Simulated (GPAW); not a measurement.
# A GW chain in GPAW: GaP (P6_3mc)

How does a plane-wave GW calculation on GaP (P6_3mc) run from the first input to the gap?

Method: LDA and many-body steps on it, plane waves, in GPAW 26.7.0.

Most raw output is cut from this account.

### Step 1. Starting point

It takes space group P6_3mc (No. 186, hexagonal). The conventional cell has a = 3.842 Å, b = 3.842 Å, c = 6.333 Å, α = 90.00°, β = 90.00°, γ = 120.00°. Nearest to Ga lie 4 P at 2.36 to 2.37 Å. Nearest to P lie 4 Ga at 2.36 to 2.37 Å. Farther neighbours are not listed.

Coordinates:

```cif
data_structure
_symmetry_space_group_name_H-M 'P 1'
_symmetry_Int_Tables_number 1
_cell_length_a 3.8417
_cell_length_b 3.8417
_cell_length_c 6.3329
_cell_angle_alpha 90.000
_cell_angle_beta 90.000
_cell_angle_gamma 120.000
_cell_volume 80.94
loop_
_atom_site_label
_atom_site_type_symbol
_atom_site_fract_x
_atom_site_fract_y
_atom_site_fract_z
_atom_site_occupancy
Ga1 Ga 0.66667 0.33333 0.50005 1
Ga2 Ga 0.33333 0.66667 0.00005 1
P3 P 0.66667 0.33333 0.87395 1
P4 P 0.33333 0.66667 0.37395 1
```

The cell and positions are those that the Materials Project relaxed with its own functionals (PBE, PBE+U or r2SCAN), kept fixed. This is not the form that GaP usually takes at ambient conditions.

### Step 2. Ground state

This step: GPAW 26.7.0; DFT, LDA, plane waves, PAW.

The ground-state density comes first.

Input file run.py:

```python
import json
import numpy as np
from gpaw.mpi import world
from ase import Atoms
from gpaw import GPAW, PW, FermiDirac

atoms = Atoms(['Ga', 'Ga', 'P', 'P'],
    cell=[[3.8417188846, 0.0000000000, 0.0000000000],
      [-1.9208594423, 3.3270261483, 0.0000000000],
      [0.0000000000, 0.0000000000, 6.3329327300]],
    scaled_positions=[[0.6666666667, 0.3333333333, 0.5000544900],
      [0.3333333333, 0.6666666667, 0.0000544900],
      [0.6666666667, 0.3333333333, 0.8739455100],
      [0.3333333333, 0.6666666667, 0.3739455100]],
    pbc=(True, True, True))
calc = GPAW(mode=PW(450),
    xc='LDA',
    kpts={'size': (6, 6, 4), 'gamma': True},
    occupations=FermiDirac(0.001),
    nbands=-8,
    convergence={'density': 1e-6, 'bands': -3},
    maxiter=100,
    txt='gs.txt')
atoms.calc = calc
res = {'energy': atoms.get_potential_energy()}
kpts = calc.get_ibz_k_points()
res['kpts'] = kpts
res['eigenvalues'] = [calc.get_eigenvalues(kpt=k) for k in range(len(kpts))]
res['n_electrons'] = calc.get_number_of_electrons()
calc.write('gs.gpw')

if world.rank == 0:
    with open('result.json', 'w') as f:
        json.dump(res, f, default=lambda x: x.tolist())
```

Started as:

```sh
> mpirun -n 4 gpaw python run.py
```

Wall time 3.7 s (4 MPI ranks of Arm Neoverse V2, shared host); peak memory 0.62 GiB; 15 s of CPU time.

Numbers from this step:

| Item | Value |
| --- | --- |
| total energy | -20.67 eV |
| gap | 1.244 eV |
| k of the valence top | 0, 0, 0 |
| k of the conduction bottom | 0, 0, 0 |
| least direct gap | 1.244 eV |

The gap is direct, at Γ.

### Step 3. Bands along the symmetry lines

The cheap functional maps the bands first; the places of the edges decide which points the dearer methods must see.

Input file run.py:

```python
import json
import numpy as np
from gpaw.mpi import world
from gpaw import GPAW

path = [[0.000000, 0.000000, 0.000000],
    [0.062500, 0.000000, 0.000000],
    [0.125000, 0.000000, 0.000000],
    [0.187500, 0.000000, 0.000000],
    [0.250000, 0.000000, 0.000000],
    [0.312500, 0.000000, 0.000000],
    [0.375000, 0.000000, 0.000000],
    [0.437500, 0.000000, 0.000000],
    [0.500000, 0.000000, 0.000000],
    [0.479167, 0.041667, 0.000000],
    [0.458333, 0.083333, 0.000000],
    [0.437500, 0.125000, 0.000000],
    [0.416667, 0.166667, 0.000000],
    [0.395833, 0.208333, 0.000000],
    [0.375000, 0.250000, 0.000000],
    [0.354167, 0.291667, 0.000000],
    [0.333333, 0.333333, 0.000000],
    [0.291667, 0.291667, 0.000000],
    [0.250000, 0.250000, 0.000000],
    [0.208333, 0.208333, 0.000000],
    [0.166667, 0.166667, 0.000000],
    [0.125000, 0.125000, 0.000000],
    [0.083333, 0.083333, 0.000000],
    [0.041667, 0.041667, 0.000000],
    [0.000000, 0.000000, 0.000000],
    [0.000000, 0.000000, 0.062500],
    [0.000000, 0.000000, 0.125000],
    [0.000000, 0.000000, 0.187500],
    [0.000000, 0.000000, 0.250000],
    [0.000000, 0.000000, 0.312500],
    [0.000000, 0.000000, 0.375000],
    [0.000000, 0.000000, 0.437500],
    [0.000000, 0.000000, 0.500000],
    [0.062500, 0.000000, 0.500000],
    [0.125000, 0.000000, 0.500000],
    [0.187500, 0.000000, 0.500000],
    [0.250000, 0.000000, 0.500000],
    [0.312500, 0.000000, 0.500000],
    [0.375000, 0.000000, 0.500000],
    [0.437500, 0.000000, 0.500000],
    [0.500000, 0.000000, 0.500000],
    [0.479167, 0.041667, 0.500000],
    [0.458333, 0.083333, 0.500000],
    [0.437500, 0.125000, 0.500000],
    [0.416667, 0.166667, 0.500000],
    [0.395833, 0.208333, 0.500000],
    [0.375000, 0.250000, 0.500000],
    [0.354167, 0.291667, 0.500000],
    [0.333333, 0.333333, 0.500000],
    [0.291667, 0.291667, 0.500000],
    [0.250000, 0.250000, 0.500000],
    [0.208333, 0.208333, 0.500000],
    [0.166667, 0.166667, 0.500000],
    [0.125000, 0.125000, 0.500000],
    [0.083333, 0.083333, 0.500000],
    [0.041667, 0.041667, 0.500000],
    [0.000000, 0.000000, 0.500000],
    [0.500000, 0.000000, 0.500000],
    [0.500000, 0.000000, 0.437500],
    [0.500000, 0.000000, 0.375000],
    [0.500000, 0.000000, 0.312500],
    [0.500000, 0.000000, 0.250000],
    [0.500000, 0.000000, 0.187500],
    [0.500000, 0.000000, 0.125000],
    [0.500000, 0.000000, 0.062500],
    [0.500000, 0.000000, 0.000000],
    [0.333333, 0.333333, 0.500000],
    [0.333333, 0.333333, 0.437500],
    [0.333333, 0.333333, 0.375000],
    [0.333333, 0.333333, 0.312500],
    [0.333333, 0.333333, 0.250000],
    [0.333333, 0.333333, 0.187500],
    [0.333333, 0.333333, 0.125000],
    [0.333333, 0.333333, 0.062500],
    [0.333333, 0.333333, 0.000000]]
calc = GPAW('gs.gpw').fixed_density(kpts=path,
    symmetry='off',
    nbands=18,
    convergence={'bands': 14},
    txt='bands.txt')
res = {}
kpts = calc.get_ibz_k_points()
res['kpts'] = kpts
res['eigenvalues'] = [calc.get_eigenvalues(kpt=k) for k in range(len(kpts))]
res['n_electrons'] = calc.get_number_of_electrons()

if world.rank == 0:
    with open('result.json', 'w') as f:
        json.dump(res, f, default=lambda x: x.tolist())
```

Started as:

```sh
> mpirun -n 4 gpaw python run.py
```

Elapsed: 6.5 s, on 4 MPI ranks; peak memory 0.71 GiB.

This step gave:

* gap: 1.244 eV
* k of the valence top: 0, 0, 0
* k of the conduction bottom: 0, 0, 0
* least direct gap: 1.244 eV

The gap is 1.244 eV, as in the run before at this level.

The electronic bands at the labelled points (eV, zero at the top of the highest filled band; v1 is the highest filled band, c1 the lowest empty one):

| point | v4 | v3 | v2 | v1 | c1 | c2 | c3 | c4 |
| --- | --- | --- | --- | --- | --- | --- | --- | --- |
| Γ | -1.25 | -0.19 | 0.00 | 0.00 | 1.24 | 1.70 | 3.58 | 3.58 |
| halfway | -3.21 | -2.15 | -1.07 | -0.68 | 1.90 | 2.96 | 4.23 | 4.54 |
| M | -4.24 | -2.76 | -2.53 | -1.22 | 1.39 | 2.78 | 3.71 | 4.57 |
| halfway | -4.28 | -3.50 | -2.64 | -2.21 | 2.68 | 3.09 | 4.08 | 5.36 |
| K | -4.74 | -3.17 | -3.17 | -2.92 | 2.07 | 4.94 | 4.94 | 6.69 |
| halfway | -3.71 | -2.87 | -1.31 | -1.22 | 3.18 | 3.23 | 3.94 | 4.13 |
| Γ | -1.25 | -0.19 | 0.00 | 0.00 | 1.24 | 1.70 | 3.58 | 3.58 |
| halfway | -1.11 | -1.11 | -0.23 | -0.23 | 1.45 | 2.59 | 3.80 | 3.80 |
| A | -0.71 | -0.71 | -0.71 | -0.71 | 2.03 | 2.03 | 4.36 | 4.36 |
| halfway | -2.49 | -2.49 | -1.54 | -1.54 | 2.34 | 2.34 | 4.34 | 4.34 |
| L | -2.20 | -2.20 | -2.12 | -2.12 | 1.56 | 1.56 | 2.94 | 2.94 |
| halfway | -3.31 | -3.31 | -1.88 | -1.88 | 2.20 | 2.20 | 4.02 | 4.02 |
| H | -4.02 | -4.02 | -1.75 | -1.75 | 2.38 | 2.38 | 4.70 | 4.70 |
| halfway | -2.42 | -2.42 | -2.21 | -2.21 | 3.10 | 3.10 | 4.31 | 4.31 |
| A | -0.71 | -0.71 | -0.71 | -0.71 | 2.03 | 2.03 | 4.36 | 4.36 |
| jump to L | -2.20 | -2.20 | -2.12 | -2.12 | 1.56 | 1.56 | 2.94 | 2.94 |
| halfway | -3.53 | -2.59 | -2.01 | -1.53 | 1.57 | 1.67 | 3.69 | 4.32 |
| M | -4.24 | -2.76 | -2.53 | -1.22 | 1.39 | 2.78 | 3.71 | 4.57 |
| jump to H | -4.02 | -4.02 | -1.75 | -1.75 | 2.38 | 2.38 | 4.70 | 4.70 |
| halfway | -4.55 | -3.31 | -2.50 | -2.50 | 2.86 | 3.56 | 3.56 | 6.28 |
| K | -4.74 | -3.17 | -3.17 | -2.92 | 2.07 | 4.94 | 4.94 | 6.69 |

### Step 4. Empty states on the mesh, 3×3×2 mesh, 529 bands

The sums over transitions need many empty states on a uniform mesh; this step solves for them.

Input file run.py:

```python
import json
import numpy as np
from gpaw.mpi import world
from gpaw import GPAW

calc = GPAW('gs.gpw').fixed_density(kpts={'size': (3, 3, 2), 'gamma': True},
    parallel={'domain': 1, 'band': 1},
    txt='nscf.txt')
calc.diagonalize_full_hamiltonian(nbands=529)
calc.write('full.gpw', mode='all')
res = {}
kpts = calc.get_ibz_k_points()
res['kpts'] = kpts
res['eigenvalues'] = [calc.get_eigenvalues(kpt=k) for k in range(len(kpts))]
res['n_electrons'] = calc.get_number_of_electrons()

if world.rank == 0:
    with open('result.json', 'w') as f:
        json.dump(res, f, default=lambda x: x.tolist())
```

Started as:

```sh
> mpirun -n 4 gpaw python run.py
```

Elapsed: 13 s, on 4 MPI ranks; peak memory 1.5 GiB.

This step gave:

```
gap                                                           : 1.244 eV
k of the valence top                                          : 0, 0, 0
k of the conduction bottom                                    : 0, 0, 0
least direct gap                                              : 1.244 eV
k points computed                                             : 6
lowest point of the top converged band, above the valence top : 184.7803 eV
```

On this mesh the gap is 1.244 eV.

### Step 5. Screening and self-energy, 3×3×2 mesh, 241 bands, screening to 120 eV

Now the one-shot GW correction: screening in the RPA, then the self-energy of the levels asked for.

This step: G0W0 on LDA, plane waves, PAW.

Input file run.py:

```python
import json
import numpy as np
from gpaw.mpi import world
from gpaw.response.g0w0 import G0W0

gw = G0W0('full.gpw',
    filename='gw',
    kpts=[0],
    bands=(6, 10),
    ecut=120,
    nbands=241,
    integrate_gamma='WS',
    ppa=True)
gw.calculate()
res = {mode: {k: v for k, v in r.items() if k != 'sigma_eskwn'}
       for mode, r in gw.all_results.items()}

if world.rank == 0:
    with open('result.json', 'w') as f:
        json.dump(res, f, default=lambda x: x.tolist())
```

Started as:

```sh
> mpirun -n 4 gpaw python run.py
```

Elapsed: 17 s, on 4 MPI ranks; peak memory 1.3 GiB.

This step gave:

```
G0W0 gap on the points computed              : 2.360 eV
least direct G0W0 gap on the computed points : 2.360 eV
Z at the valence top                         : 0.7739
Z at the conduction bottom                   : 0.7900
starting gap on the mesh                     : 1.244 eV
k of the valence top                         : 0, 0, 0
k of the conduction bottom                   : 0, 0, 0
```

The gap on the mesh goes from 1.24 eV to 2.36 eV, a correction of +1.12 eV.

Limits: finite bands, cutoff and mesh; no spin-orbit coupling; coarse k mesh. v1 is the top filled band, c1 the lowest empty one. The levels before and after the correction (eV, zero at the valence-band top of each column):

|  | conduction bottom | valence top |
| --- | --- | --- |
| Kohn-Sham | 1.24 | 0.00 |
| G0W0 | 2.36 | 0.00 |

|  | level | energy (eV) |
| --- | --- | --- |
| Kohn-Sham | Γ v2-v1 | 0.000 |
| Kohn-Sham | Γ c1 | 1.244 |
| Kohn-Sham | Γ c2 | 1.696 |
| G0W0 | Γ v2-v1 | 0.000 |
| G0W0 | Γ c1 | 2.360 |
| G0W0 | Γ c2 | 2.948 |

### Step 6. Where the time went

Times are wall times on 4 MPI ranks of Arm Neoverse V2, shared host, good to a factor of about two.

| step | time | share | memory (GiB) |
| --- | --- | --- | --- |
| ground state | 3.7 s | 9 % | 0.62 |
| bands along the symmetry lines | 6.5 s | 16 % | 0.71 |
| empty states on the mesh | 13 s | 32 % | 1.5 |
| screening and self-energy | 17 s | 42 % | 1.3 |

### Step 7. Results

| Item | Value |
| --- | --- |
| LDA gap | 1.24 eV, direct |
| G0W0 gap on the mesh | 2.36 eV |
| GW settings | 3×3×2 mesh, 241 bands, screening to 120 eV, Godby-Needs plasmon pole |
| known limits | not at the basis limit; no spin-orbit coupling; coarse k mesh |

**Reading.** G0W0 moves the gap on the mesh from 1.24 eV to 2.36 eV (+1.12 eV), with Z of 0.77 and 0.79 at the edges. Only 1 of the mesh's irreducible points was corrected, so a valley elsewhere could overtake. Bands and cutoff are finite, so the gap is not at the basis limit. The miss can reach some tenths of an eV and take either sign; the mesh is an error of its own. These stock PAW sets were not made for GW; the filled d or f shell of Ga lies in the frozen core, which bears on start and correction. In the G0W0 run levels were corrected at 1 k point alone, so a gap called «on the mesh» is the least over those, and an edge elsewhere would be missed. The 3×3×2 mesh is coarse for this cell, which bears on the long-range parts of exchange and screening. The many-body steps are scalar-relativistic: spin-orbit coupling is not in them.

[Paths, hosts, dates, memory and timing lines, banners, echoed tables and standing remarks are left out of the program output.]

[Logs are printed without paths, hosts, clocks, repeated set-up lines and the standing remarks that a program may print on its own settings, such as how far it seeks lower states.]

[Runs of the session that timed out or met a known fault of the program may be left out.]

[Hosts, paths, dates, database ids (printed as entryN), source tags and the programs' standing remarks are cut or masked in the printed files.]
